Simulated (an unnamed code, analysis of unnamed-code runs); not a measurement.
**Does V_C go to the (001) surface of MgAl2C2?**

Question: does neutral V_C prefer the (001) surface of MgAl2C2 or the inside, and by how much? The same defect is put at one site in each of several layers from the top towards the middle of one slab. Model: a cell of 90 host atoms with 1 C taken out.

Main program and level: unnamed code; plane-wave PAW DFT, PBEsol; a slab with vacuum, neutral defects.

## (1) The structure

The cell holds 89 atoms: 18 Mg, 36 Al and 35 C. Cell: a = 10.172 Å, b = 10.172 Å, c = 23.000 Å, α = 90.0°, β = 90.0°, γ = 120.0°. It derives from MgAl2C2 (space group P-3m1), repeated 3×3×1. Vacuum lies along c. Nearest the centre at fractional (0.555, 0.445, 0.694): Al74 at 2.00 Å, Al35 at 2.00 Å, Al45 at 2.00 Å, Mg42 at 2.52 Å, Mg81 at 2.52 Å, Mg71 at 2.52 Å, C9 at 3.39 Å, C58 at 3.39 Å.

Coordinates:

```xyz
89
Lattice="10.1719 0.0000 0.0000 -5.0860 8.8092 0.0000 0.0000 0.0000 23.0000" Properties=species:S:1:pos:R:3
Mg   -0.0066    0.0016    8.6099
Mg   -0.0075    0.0024   14.3792
Al   -0.0068    1.9594   10.6276
Al    1.6888    0.9802    6.6156
Al   -0.0074    1.9597   16.3739
Al    1.6883    0.9806   12.3617
C     1.6884    0.9805   10.1691
C    -0.0065    1.9590    7.0278
C     1.6880    0.9809   15.9613
C    -0.0070    1.9595   12.8202
Mg   -1.7020    2.9379    8.6099
Mg   -1.7025    2.9386   14.3792
Al   -1.7022    4.8957   10.6278
Al   -0.0065    3.9167    6.6156
Al   -1.7028    4.8962   16.3735
Al   -0.0069    3.9170   12.3615
C    -0.0068    3.9169   10.1691
C    -1.7019    4.8954    7.0278
C    -0.0075    3.9173   15.9613
C    -1.7022    4.8958   12.8199
Mg   -3.3972    5.8741    8.6101
Mg   -3.3983    5.8749   14.3795
Al   -3.3976    7.8320   10.6278
Al   -1.7019    6.8530    6.6157
Al   -3.3981    7.8325   16.3735
Al   -1.7024    6.8534   12.3618
C    -1.7023    6.8532   10.1688
C    -3.3972    7.8318    7.0279
C    -1.7027    6.8537   15.9609
C    -3.3977    7.8322   12.8199
Mg    3.3839    0.0013    8.6102
Mg    3.3835    0.0020   14.3796
Al    3.3838    1.9593   10.6278
Al    5.0793    0.9803    6.6156
Al    3.3835    1.9595   16.3738
Al    5.0790    0.9806   12.3618
C     5.0791    0.9806   10.1689
C     3.3840    1.9592    7.0277
C     5.0788    0.9808   15.9613
C     3.3837    1.9593   12.8201
Mg    1.6888    2.9379    8.6100
Mg    1.6881    2.9381   14.3794
Al    1.6885    4.8958   10.6277
Al    3.3841    3.9168    6.6154
Al    1.6879    4.8960   16.3737
Al    3.3836    3.9170   12.3616
C     3.3836    3.9169   10.1692
C     1.6888    4.8956    7.0279
C     1.6884    4.8959   12.8202
Mg   -0.0067    5.8742    8.6100
Mg   -0.0073    5.8746   14.3794
Al   -0.0070    7.8321   10.6278
Al    1.6887    6.8532    6.6157
Al   -0.0072    7.8323   16.3736
Al    1.6883    6.8535   12.3617
C     1.6884    6.8534   10.1691
C    -0.0066    7.8319    7.0280
C     1.6881    6.8535   15.9611
C    -0.0071    7.8322   12.8198
Mg    6.7743    0.0016    8.6100
Mg    6.7744    0.0021   14.3795
Al    6.7742    1.9595   10.6277
Al    8.4700    0.9801    6.6156
Al    6.7740    1.9597   16.3737
Al    8.4695    0.9809   12.3614
C     8.4696    0.9808   10.1690
C     6.7747    1.9590    7.0275
C     8.4693    0.9808   15.9615
C     6.7742    1.9597   12.8200
Mg    5.0791    2.9379    8.6100
Mg    5.0788    2.9384   14.3792
Al    5.0788    4.8958   10.6276
Al    6.7747    3.9166    6.6154
Al    5.0785    4.8960   16.3737
Al    6.7741    3.9173   12.3615
C     6.7743    3.9171   10.1691
C     5.0794    4.8954    7.0279
C     6.7739    3.9174   15.9612
C     5.0788    4.8959   12.8201
Mg    3.3838    5.8744    8.6098
Mg    3.3835    5.8747   14.3793
Al    3.3835    7.8323   10.6275
Al    5.0794    6.8529    6.6156
Al    3.3834    7.8323   16.3737
Al    5.0787    6.8536   12.3615
C     5.0788    6.8534   10.1691
C     3.3841    7.8318    7.0280
C     5.0786    6.8535   15.9612
C     3.3835    7.8325   12.8201
```

The cell's shortest repeat is 10.2 Å.

## (2) The clean slab

The slab is cut stoichiometric, symmetric and without a dipole, at the in-plane lattice of the database's bulk structure, and all its atoms relax. Miller indices refer to pymatgen's conventional standard cell, whose axes can be ordered otherwise than in the space-group symbol.

Input file slab/input.yaml:

```yaml
crystal:
  lattice:
    - [3.390646, 0.0, 0.0]
    - [-1.695323, 2.936386, 0.0]
    - [0.0, 0.0, 23.0]
  atoms:
    - { symbol: Mg, position: [0.0, 0.0, 0.3733975] }
    - { symbol: Mg, position: [0.0, 0.0, 0.6266025] }
    - { symbol: Al, position: [0.3333333, 0.6666667, 0.4620215] }
    - { symbol: Al, position: [0.6666667, 0.3333333, 0.2847734] }
    - { symbol: Al, position: [0.3333333, 0.6666667, 0.7152266] }
    - { symbol: Al, position: [0.6666667, 0.3333333, 0.5379785] }
    - { symbol: C, position: [0.6666667, 0.3333333, 0.4417831] }
    - { symbol: C, position: [0.3333333, 0.6666667, 0.3050119] }
    - { symbol: C, position: [0.6666667, 0.3333333, 0.6949881] }
    - { symbol: C, position: [0.3333333, 0.6666667, 0.5582169] }
basis:
  ecutwfc: 420
  xc_grid: 2
hamiltonian:
  xc: pbesol
  pseudopotentials: { kind: paw, paw: { folder: soft_1 }, xc_functional: pbe }
kpoints:
  mp_grid: { grid: [3, 3, 1] }
scf:
  occupations: { method: fermi_dirac, width: 0.01 }
  max_iter: 80
relax:
  f_tol: 0.01
  max_steps: 100
  random_displacement: { amplitude: 0.03, seed: 2037 }
output:
  forces: true
  eigenvalues: true
```

Command:

```
$ dft run input.yaml --threads 32 --pin off --max-ram 84787MiB --backend cuda --events-out ev --progress --plain --runs-dir out --max-vram 78GiB
```

Numbers of over 12 decimals in the logs are rounded to 6 here.

Output:

```text
[...]
Engine: dft, aarch64-unknown-linux-gnu
[...]
Pseudopotential: Mg, paw, valence charge 10, recommended cutoff 420 eV (normal), soft_1/Mg.paw
Pseudopotential: Al, paw, valence charge 3, recommended cutoff 420 eV (normal), soft_1/Al.paw
Pseudopotential: C, paw, valence charge 4, recommended cutoff 420 eV (normal), soft_1/C.paw
Functional definition: PBEsol
[...]
Crystal: 10 atoms, lattice volume = 228.994 Å³
Basis set: ecut = 420 eV, 4505 PW (Γ), exchange–correlation on 48×48×320 points (8 copies of the dense FFT grid, shifted against one another)
Bands: 34, of which v1, the nominal top of the filled ones, is band 24 counted from 1 (23 counted from 0)
[...]
k-points: 5 of 9 (time reversal used)
[...]
Functional: x = pbesol(κ = 0.804, μ = 0.123457), c = pbesol(β = 0.046)
SCF iter   1: F=—  HF=-6917.899598 eV  |F-HF|=—  |Δ(HF+E_count)|=         —  Δρ=9.19e-2  dr2=3.70e1  ethr=3.10e-3  ⟨swp⟩=8.0  Hψ=858  notcnv=0  defer=3
[...]
SCF iter   5: F=-6907.230952 eV  HF=-6907.230952 eV  |F-HF|=7.09e-8  |Δ(HF+E_count)|=   1.28e-7  Δρ=3.86e-6  dr2=8.70e-8  ethr=2.08e-10  ⟨swp⟩=8.8  Hψ=798  notcnv=0
SCF 5 converged in 5 iterations: F = -6907.230952 eV  dr2 = 8.70e-8
relax step   5: F+E_penalty+E_count = -6907.23095205 eV  Δ(F+E_penalty+E_count) = -1.051e-5 eV  max|allowed force component| = 2.011e-3 eV/Å  Δτ_max = 0.0007 Å  (5 SCF iters, accepted)
SCF converged after 5 iterations
Free energy (F): -6907.230952 eV
[...]
Fermi energy:    3.162000 eV
--- Per-component energies (eV) ---
[...]
--- Forces (eV/Å), atoms counted from 1 ---
[...]
--- Band table (eV; the first three rows and the last of 5) ---
[...]
--- Relaxed structure (5 steps of the walk, 5 accepted, 0 SCFs on fresh bases) ---
[...]
```

Wall time 2.5 s (1 × NVIDIA GB200 with 32 threads of Arm Neoverse V2, shared host); peak memory 1 GiB; 9.5 s of CPU time.

Relaxation path:

```tsv
step	energy less that of the first step (eV)	largest force component (eV/Å)
1	0.0000	0.6798
2	-0.0897	0.2871
3	-0.1077	0.0917
4	-0.1094	0.0105
5	-0.1094	0.0020
```

The atoms that moved most (Å, from the sites as typed, ahead of the random displacement, the mean shift of all atoms taken out):

```tsv
atom	dx	dy	dz	length
Al4	0.000	0.000	0.095	0.095
Al5	0.000	0.000	-0.095	0.095
Mg1	0.000	0.000	0.044	0.044
Mg2	0.000	0.000	-0.044	0.044
C10	0.000	0.000	-0.038	0.038
C7	0.000	0.000	0.038	0.038
C8	0.000	0.000	0.034	0.034
C9	0.000	0.000	-0.034	0.034
```

With the common shift taken out, atoms move by up to 0.10 Å from the bulk-cut sites, and by up to 0.10 Å along the normal.

On a dense mesh the slab's energy differs by 84 meV an atom, so the supercells take one more k-point along each vector.

## (3) Does the supercell reconstruct?

The clean supercell is relaxed from displaced atoms, since a reconstruction that only the larger cell allows would otherwise be counted to the defect.

Input file pristine.relax/input.yaml:

```yaml
crystal:
  lattice:
    - [10.171938, 0.0, 0.0]
    - [-5.085969, 8.809158, 0.0]
    - [0.0, 0.0, 23.0]
  atoms:
    - { symbol: Mg, position: [-0.00057703, 0.00021137, 0.37507844] }
    - { symbol: Mg, position: [-0.0005968, 0.0001965, 0.62445399] }
    - { symbol: Al, position: [0.11052622, 0.22242736, 0.46250665] }
    - { symbol: Al, position: [0.22165364, 0.11132057, 0.28867282] }
[... 80 atom lines left out ...]
    - { symbol: Al, position: [0.77718092, 0.88908564, 0.71085947] }
    - { symbol: Al, position: [0.88830244, 0.77798129, 0.53702578] }
    - { symbol: C, position: [0.8883043, 0.777983, 0.44320269] }
    - { symbol: C, position: [0.777209, 0.88909808, 0.3062562] }
    - { symbol: C, position: [0.88829253, 0.77797494, 0.69327754] }
    - { symbol: C, position: [0.777191, 0.88909233, 0.5563247] }
basis:
  ecutwfc: 420
  xc_grid: 2
hamiltonian:
  xc: pbesol
  pseudopotentials: { kind: paw, paw: { folder: soft_1 }, xc_functional: pbe }
kpoints:
  mp_grid: { grid: [2, 2, 1] }
scf:
  occupations: { method: fermi_dirac, width: 0.01 }
  max_iter: 80
output:
  forces: true
relax:
  f_tol: 0.015
  max_steps: 80
  random_displacement: { amplitude: 0.05, seed: 2046 }
```

Output:

```text
[...]
Crystal: 90 atoms, lattice volume = 2060.943 Å³
Basis set: ecut = 420 eV, 40121 PW (Γ), exchange–correlation on 144×144×320 points (8 copies of the dense FFT grid, shifted against one another)
Bands: 306, of which v1, the nominal top of the filled ones, is band 216 counted from 1 (215 counted from 0)
[...]
k-points: 4
[...]
relax step   1: F+E_penalty+E_count = -62171.26765408 eV  Δ(F+E_penalty+E_count) = +0.000e0 eV  max|allowed force component| = 1.185e0 eV/Å  Δτ_max = 0.0000 Å  (10 SCF iters, dr2 threshold 5.63e-6 eV, [...]
[...]
SCF iter   1: F=—  HF=-62172.400486 eV  |F-HF|=—  |Δ(HF+E_count)|=         —  Δρ=3.60e-3  dr2=5.90e-1  ethr=1.36e-4  ⟨swp⟩=2.0  Hψ=4284  notcnv=0  defer=338
[...]
SCF iter   2: F=—  HF=-62172.263790 eV  |F-HF|=—  |Δ(HF+E_count)|=   1.37e-1  Δρ=1.53e-3  dr2=7.32e-2  ethr=1.36e-4  ⟨swp⟩=3.8  Hψ=1334  notcnv=0  defer=338
[...]
SCF 2 converged in 6 iterations: F = -62172.244029 eV  dr2 = 2.35e-5
[...]
SCF 5 converged in 6 iterations: F = -62172.569647 eV  dr2 = 2.89e-8
[...]
relax step   5: F+E_penalty+E_count = -62172.56964674 eV  Δ(F+E_penalty+E_count) = -7.924e-4 eV  max|allowed force component| = 2.855e-3 eV/Å  Δτ_max = 0.0056 Å  (6 SCF iters, accepted)
SCF converged after 6 iterations
[...]
```

Run time: 4.4 s. Hardware: 1 × NVIDIA GB200 with 32 threads; peak memory 1.3 GiB; 22 s of CPU time.

Atoms end at most 0.02 Å from the small cell's positions, so the small cell's structure is at least a local minimum.

(Part 1 of 2 ends here.)

[Logs are printed without paths, hosts, clocks, repeated set-up lines and the standing remarks that a program may print on its own settings, such as how far it seeks lower states.]

[Hosts, paths, dates, database ids (printed as entryN), source tags and the programs' standing remarks are cut or masked in the printed files.]

[Maps of the electrostatic potential energy from the unnamed code leave out the sawtooth potential of an applied field or a dipole correction, so their vacuum need not be flat.]
